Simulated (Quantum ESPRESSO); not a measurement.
# Moments of GdAlO3 from a parallel start

Aim: the moments that GdAlO3 holds when they start parallel.

Calculated with Quantum ESPRESSO 7.5; PBE with U = 7.5 eV on Gd f (atomic projectors); plane waves with SSSP 1.3 efficiency PBE potentials, no spin-orbit coupling.

## Step 1: The structure

The structure is cubic, space group Pm-3m (No. 221). Conventional cell: a = 3.735 Å, b = 3.735 Å, c = 3.735 Å, α = 90.00°, β = 90.00°, γ = 90.00°. Gd has 12 O at 2.64 Å nearest. Al has 6 O at 1.87 Å nearest. Nearest to O lie 2 Al at 1.87 Å and 4 Gd at 2.64 Å. Farther neighbours and most contacts between anions are not listed.

Coordinates:

```cif
data_structure
_symmetry_space_group_name_H-M 'Pm-3m'
_symmetry_Int_Tables_number 221
_cell_length_a 3.7353
_cell_length_b 3.7353
_cell_length_c 3.7353
_cell_angle_alpha 90.000
_cell_angle_beta 90.000
_cell_angle_gamma 90.000
_cell_volume 52.12
loop_
_atom_site_label
_atom_site_type_symbol
_atom_site_symmetry_multiplicity
_atom_site_Wyckoff_symbol
_atom_site_fract_x
_atom_site_fract_y
_atom_site_fract_z
_atom_site_occupancy
Gd1 Gd 1 a 0.00000 0.00000 0.00000 1
Al1 Al 1 b 0.50000 0.50000 0.50000 1
O1 O 3 c 0.00000 0.50000 0.50000 1
```

The cell comes from Materials Project 2023-11-01, a database of computed structures, and need not be the stable phase.

## Step 2: Run 1 (ferro +)

The signs are those of the starting moments on the seeded atoms, the atoms that are given a moment.

Contents of pw.in:

```
&CONTROL
  calculation = 'scf'
  prefix = 'pwscf'
  outdir = './tmp'
  pseudo_dir = './pseudo'
  disk_io = 'nowf'
/
&SYSTEM
  ibrav = 0
  nat = 5
  ntyp = 3
  ecutwfc = 55
  ecutrho = 440
  nbnd = 32
  occupations = 'smearing'
  smearing = 'fd'
  degauss = 0.00734986
  nspin = 2
  starting_magnetization(1) = 0.3889
  starting_magnetization(2) = 0
  starting_magnetization(3) = 0
/
&ELECTRONS
  conv_thr = 1d-08
  electron_maxstep = 150
  mixing_beta = 0.3
/
ATOMIC_SPECIES
Gd    157.2500 Gd.paw.z_18.atompaw.wentzcovitch.v1.2.upf
Al     26.9815 Al.pbe-n-kjpaw_psl.1.0.0.UPF
O      15.9990 O.pbe-n-kjpaw_psl.0.1.UPF
CELL_PARAMETERS bohr
   7.0587469056    0.0000000000    0.0000000000
   0.0000000000    7.0587469056    0.0000000000
   0.0000000000    0.0000000000    7.0587469056
ATOMIC_POSITIONS crystal
Gd      0.0000000000    0.0000000000    0.0000000000
Al      0.5000000000    0.5000000000    0.5000000000
O       0.0000000000    0.5000000000    0.5000000000
O       0.5000000000    0.0000000000    0.5000000000
O       0.5000000000    0.5000000000    0.0000000000
K_POINTS automatic
6 6 6 0 0 0
HUBBARD {atomic}
U Gd-4f 7.5000
```

Started as:

```
$ OMP_NUM_THREADS=1 mpirun -n 2 pw.x -nk 2 -in pw.in > pw.out
```

Log:

```text
Program PWSCF v.7.5 starts

     file Gd.paw.z_18.atompaw.wentzcovitch.v1.2.upf: wavefunction(s)  6S 0P 5D 0D 4F 0F renormalized
     file Al.pbe-n-kjpaw_psl.1.0.0.UPF: wavefunction(s)  3S 3P renormalized
     file O.pbe-n-kjpaw_psl.0.1.UPF: wavefunction(s)  2P renormalized
     Message from routine setup:
     using ibrav=0 with symmetry is DISCOURAGED, use correct ibrav instead

     K-points division:     npool     =       2
     Subspace diagonalization in iterative solution of the eigenvalue problem:

     G-vector sticks info
     --------------------
     sticks:   dense  smooth     PW     G-vecs:    dense   smooth      PW
     Sum        1749     877    261                54891    19381    3239

     Using Slab Decomposition

     bravais-lattice index     =            0
     lattice parameter (alat)  =       7.0587  a.u.
     unit-cell volume          =     351.7085 (a.u.)^3
     number of atoms/cell      =            5
     number of atomic types    =            3
     number of electrons       =        39.00
     number of Kohn-Sham states=           32
     kinetic-energy cutoff     =      55.0000  Ry
     charge density cutoff     =     440.0000  Ry
     scf convergence threshold =      1.0E-08
     mixing beta               =       0.3000
     number of iterations used =            8  plain     mixing
     Exchange-correlation= SLA  PW   PBX  PBC
                           (   1   4   3   4   0   0   0)
     Hubbard projectors: atomic
     Hubbard parameters of DFT+U (Dudarev formulation) in eV:
     U(Gd-4f) =  7.5000

     Internal variables: lda_plus_u =T, lda_plus_u_kind = 0

     Internal variables: orbital_resolved =F, hub_pot_fix =F, apply_U = F

     celldm(1)=   7.058747  celldm(2)=   0.000000  celldm(3)=   0.000000
     celldm(4)=   0.000000  celldm(5)=   0.000000  celldm(6)=   0.000000

     crystal axes: (cart. coord. in units of alat)
               a(1) = (   1.000000   0.000000   0.000000 )
               a(2) = (   0.000000   1.000000   0.000000 )
               a(3) = (   0.000000   0.000000   1.000000 )

     reciprocal axes: (cart. coord. in units 2 pi/alat)
               b(1) = (  1.000000  0.000000  0.000000 )
               b(2) = (  0.000000  1.000000  0.000000 )
               b(3) = (  0.000000  0.000000  1.000000 )

     PseudoPot. # 1 for Gd read from file:
     Gd.paw.z_18.atompaw.wentzcovitch.v1.2.upf
     Pseudo is Projector augmented-wave + core cor, Zval = 18.0
     Generated using ATOMPAW code
     Shape of augmentation charge: BESSEL
     Using radial grid of 1110 points,  8 beta functions with:
                l(1) =   0
                l(2) =   0
                l(3) =   1
                l(4) =   1
                l(5) =   2
                l(6) =   2
                l(7) =   3
                l(8) =   3
     Q(r) pseudized with 0 coefficients

     PseudoPot. # 2 for Al read from file:
     Al.pbe-n-kjpaw_psl.1.0.0.UPF
     Pseudo is Projector augmented-wave + core cor, Zval =  3.0
     Generated using "atomic" code by A. Dal Corso  v.5.1
     Shape of augmentation charge: PSQ
     Using radial grid of 1135 points,  6 beta functions with:
                l(1) =   0
                l(2) =   0
                l(3) =   1
                l(4) =   1
                l(5) =   2
                l(6) =   2
     Q(r) pseudized with 0 coefficients

     PseudoPot. # 3 for O  read from file:
     O.pbe-n-kjpaw_psl.0.1.UPF
     Pseudo is Projector augmented-wave + core cor, Zval =  6.0
     Generated using "atomic" code by A. Dal Corso  v.5.0.99 svn rev. 10869
     Shape of augmentation charge: BESSEL
     Using radial grid of 1095 points,  4 beta functions with:
                l(1) =   0
                l(2) =   0
                l(3) =   1
                l(4) =   1
     Q(r) pseudized with 0 coefficients

     atomic species   valence    mass     pseudopotential
     Gd               18.00   157.25000     Gd( 1.00)
     Al                3.00    26.98150     Al( 1.00)
     O                 6.00    15.99900     O ( 1.00)

     Starting magnetic structure
     atomic species   magnetization
     Gd              0.389
     Al              0.000
     O               0.000

     48 Sym. Ops., with inversion, found

   Cartesian axes

     site n.     atom                  positions (alat units)
         1        Gd     tau(   1) = (   0.0000000   0.0000000   0.0000000  )
         2        Al     tau(   2) = (   0.5000000   0.5000000   0.5000000  )
         3        O      tau(   3) = (   0.0000000   0.5000000   0.5000000  )
         4        O      tau(   4) = (   0.5000000   0.0000000   0.5000000  )
         5        O      tau(   5) = (   0.5000000   0.5000000   0.0000000  )

     number of k points=    20  Fermi-Dirac smearing, width (Ry)=  0.0073
                       cart. coord. in units 2pi/alat
        k(    1) = (   0.0000000   0.0000000   0.0000000), wk =   0.0046296
        k(    2) = (   0.0000000   0.0000000   0.1666667), wk =   0.0277778
        k(    3) = (   0.0000000   0.0000000   0.3333333), wk =   0.0277778
        k(    4) = (   0.0000000   0.0000000  -0.5000000), wk =   0.0138889
        k(    5) = (   0.0000000   0.1666667   0.1666667), wk =   0.0555556
        [... 15 further k-points ...]

     Dense  grid:    54891 G-vectors     FFT dimensions: (  48,  48,  48)

     Smooth grid:    19381 G-vectors     FFT dimensions: (  36,  36,  36)

     Generating pointlists ...
     new r_m :   0.2917 (alat units)  2.0589 (a.u.) for type    1
     new r_m :   0.2063 (alat units)  1.4559 (a.u.) for type    2
     new r_m :   0.2063 (alat units)  1.4559 (a.u.) for type    3

     Initial potential from superposition of free atoms

     starting charge      38.9925, renormalised to      39.0000

     STARTING HUBBARD OCCUPATIONS:

     =================== HUBBARD OCCUPATIONS ===================
     ------------------------ ATOM    1 ------------------------
     Tr[ns(  1)] (up, down, total) =   7.00000  0.00000  7.00000
     Atomic magnetic moment for atom   1 =   7.00000
     [... lines left out ...]
     Number of occupied Hubbard levels =    7.0000

     Atomic wfc used for Hubbard projectors are NOT orthogonalized

     Starting wfcs are   48 randomized atomic wfcs
     Checking if some PAW data can be deallocated...

     Self-consistent Calculation

     iteration #  1     ecut=    55.00 Ry     beta= 0.30
     Davidson diagonalization with overlap
     ethr =  1.00E-02,  avg # of iterations =  3.1

     =================== HUBBARD OCCUPATIONS ===================
     ------------------------ ATOM    1 ------------------------
     Tr[ns(  1)] (up, down, total) =   7.00231  0.02369  7.02599
     Atomic magnetic moment for atom   1 =   6.97862
     [... lines left out ...]
     Number of occupied Hubbard levels =    7.0260

     total energy              =    -848.87770728 Ry
     estimated scf accuracy    <       1.50774662 Ry

     total magnetization       =     7.00 Bohr mag/cell
     absolute magnetization    =     7.21 Bohr mag/cell

     iteration #  2     ecut=    55.00 Ry     beta= 0.30
     Davidson diagonalization with overlap
     ethr =  3.87E-03,  avg # of iterations =  2.0

     total energy              =    -849.14424319 Ry
     estimated scf accuracy    <       0.17983581 Ry

     total magnetization       =     7.00 Bohr mag/cell
     absolute magnetization    =     7.35 Bohr mag/cell

     iteration #  3     ecut=    55.00 Ry     beta= 0.30
     Davidson diagonalization with overlap
     ethr =  4.61E-04,  avg # of iterations =  5.2

     total energy              =    -849.20795164 Ry
     estimated scf accuracy    <       0.07064300 Ry

     total magnetization       =     7.00 Bohr mag/cell
     absolute magnetization    =     7.28 Bohr mag/cell

     [... further iterations left out ...]

     iteration #  9     ecut=    55.00 Ry     beta= 0.30
     Davidson diagonalization with overlap
     ethr =  6.57E-08,  avg # of iterations =  2.0

     total energy              =    -849.21268821 Ry
     estimated scf accuracy    <       0.00000328 Ry

     total magnetization       =     7.00 Bohr mag/cell
     absolute magnetization    =     7.14 Bohr mag/cell

     iteration # 10     ecut=    55.00 Ry     beta= 0.30
     Davidson diagonalization with overlap
     ethr =  8.42E-09,  avg # of iterations =  2.3

     total energy              =    -849.21268871 Ry
     estimated scf accuracy    <       0.00000032 Ry

     total magnetization       =     7.00 Bohr mag/cell
     absolute magnetization    =     7.14 Bohr mag/cell

     iteration # 11     ecut=    55.00 Ry     beta= 0.30
     Davidson diagonalization with overlap
     ethr =  8.08E-10,  avg # of iterations =  2.0

     total energy              =    -849.21268877 Ry
     estimated scf accuracy    <       0.00000004 Ry

     total magnetization       =     7.00 Bohr mag/cell
     absolute magnetization    =     7.14 Bohr mag/cell

     iteration # 12     ecut=    55.00 Ry     beta= 0.30
     Davidson diagonalization with overlap
     ethr =  1.13E-10,  avg # of iterations =  2.4

     Magnetic moment per site  (integrated on atomic sphere of radius R)
     atom   1 (R=0.292)  charge= 14.6837  magn=  6.9612
     atom   2 (R=0.206)  charge=  0.4392  magn=  0.0001
     atom   3 (R=0.206)  charge=  5.2609  magn= -0.0212
     atom   4 (R=0.206)  charge=  5.2609  magn= -0.0212
     atom   5 (R=0.206)  charge=  5.2609  magn= -0.0212

     End of self-consistent calculation

     =================== HUBBARD OCCUPATIONS ===================
     ------------------------ ATOM    1 ------------------------
     Tr[ns(  1)] (up, down, total) =   7.00329  0.04590  7.04919
     Atomic magnetic moment for atom   1 =   6.95738
     [... lines left out ...]
     Number of occupied Hubbard levels =    7.0492

     [... lines left out ...]
     the Fermi energy is    13.9654 ev

!    total energy              =    -849.21268878 Ry
     total all-electron energy =     -1621.896148 Ry
     estimated scf accuracy    <          8.7E-10 Ry
     smearing contrib. (-TS)   =      -0.00000001 Ry
     internal energy E=F+TS    =    -849.21268877 Ry

     The total energy is F=E-TS. E is the sum of the following terms:
     one-electron contribution =     -82.47865585 Ry
     hartree contribution      =      73.40941942 Ry
     xc contribution           =     -49.14570009 Ry
     ewald contribution        =    -262.30102739 Ry
     Hubbard energy            =       0.01163515 Ry
     one-center paw contrib.   =    -528.70836002 Ry

     total magnetization       =     7.00 Bohr mag/cell
     absolute magnetization    =     7.14 Bohr mag/cell

     convergence has been achieved in  12 iterations

=------------------------------------------------------------------------------=
   JOB DONE.
=------------------------------------------------------------------------------=
```

Elapsed: 56 s, on 2 MPI ranks of Arm Neoverse V2, shared host; peak memory 0.74 GiB; 1.9 min of CPU time.

Spin moment in the atom's sphere by atom:

```
atom  spin moment in the atom's sphere (μB)
 Gd1                                   6.96
 Al2                                   0.00
  O3                                  -0.02
  O4                                  -0.02
  O5                                  -0.02
```

This step gave:

| Item | Value |
| --- | --- |
| smearing term TS | 1.94e-7 eV |
| magnetization | 7 μB |
| absolute magnetization | 7.136 μB |
| final state | ferromagnetic |

Spin density in the ac plane at fractional y = 0.500, with atoms of Al and O within 0.2 Å of it.

Values in units of 1e-2 e/Å³, 14 rows by 14 columns, each cell a mean:
```
 0.3  0.2  0.2  0.0 -0.4 -1.5 -2.0 -1.3 -2.1 -1.0 -0.2  0.1  0.2  0.3
 0.2  0.2  0.1  0.0 -0.2 -0.4 -0.3  0.0 -0.4 -0.3 -0.1  0.1  0.1  0.2
 0.1  0.1  0.1  0.0  0.0 -0.1  0.0  0.1  0.0 -0.1  0.0  0.0  0.1  0.1
-0.2 -0.1  0.0  0.0  0.0  0.0  0.0  0.0  0.0  0.0  0.0  0.0 -0.1 -0.2
-1.4 -0.7 -0.2  0.0  0.0  0.0  0.0  0.0  0.0  0.0  0.0 -0.1 -0.3 -1.0
-3.2 -1.2 -0.2  0.0  0.0  0.0  0.0  0.0  0.0  0.0  0.0  0.0 -0.4 -2.1
-2.4 -0.6  0.1  0.0  0.0  0.0  0.0  0.0  0.0  0.0  0.0  0.1  0.0 -1.3
-3.2 -1.1 -0.1  0.0  0.0  0.0  0.0  0.0  0.0  0.0  0.0  0.0 -0.3 -2.0
-2.2 -1.0 -0.2  0.0  0.0  0.0  0.0  0.0  0.0  0.0  0.0 -0.1 -0.4 -1.5
-0.6 -0.3 -0.1  0.0  0.0  0.0  0.0  0.0  0.0  0.0  0.0  0.0 -0.2 -0.4
 0.0  0.0  0.0  0.0  0.0  0.0  0.0  0.0  0.0  0.0  0.0  0.0  0.0  0.0
 0.2  0.1  0.1  0.0 -0.1 -0.2 -0.1  0.1 -0.2 -0.2  0.0  0.1  0.1  0.2
 0.3  0.2  0.1  0.0 -0.3 -1.0 -1.1 -0.6 -1.2 -0.7 -0.1  0.1  0.2  0.2
 0.3  0.3  0.2  0.0 -0.6 -2.2 -3.2 -2.4 -3.2 -1.4 -0.2  0.1  0.2  0.3
```
Columns run along a (3.7 Å), rows up along c (3.7 Å). Atoms in or near the plane, at fractional coordinates: Al at (0.50, 0.50), O at (0.00, 0.50), O at (0.50, 0.00).

Valence density in the ac plane at fractional y = 0.500, with atoms of Al and O within 0.2 Å of it. It is the smooth field of the valence electrons, not physical close to the nuclei.

Ten even steps from '0' (0.1 e/Å³) to '9' (6.3 e/Å³), each cell a mean:
```
00001489720000
00000245310000
00000011100000
00000000000000
32100000000012
85200000000137
98310000000159
97310000000148
53100000000024
11000000000001
00000011000000
00000133210000
00001378520000
00001599830000
```
Columns run along a (3.7 Å), rows up along c (3.7 Å). Atoms in or near the plane, at fractional coordinates: Al at (0.50, 0.50), O at (0.00, 0.50), O at (0.50, 0.00).

(Part 1 of 2 ends here.)

[Logs and program files are shortened in this print: banners, set-up blocks, solver, clock and traceback lines can be left out without a mark of their own.]

[Logs are printed without paths, hosts, clocks, repeated set-up lines and the standing remarks that a program may print on its own settings, such as how far it seeks lower states.]

[Hosts, paths, dates, database ids (printed as entryN), source tags and the programs' standing remarks are cut or masked in the printed files.]

[Where a cell is said to come from a database of computed structures, the database is the Materials Project.]
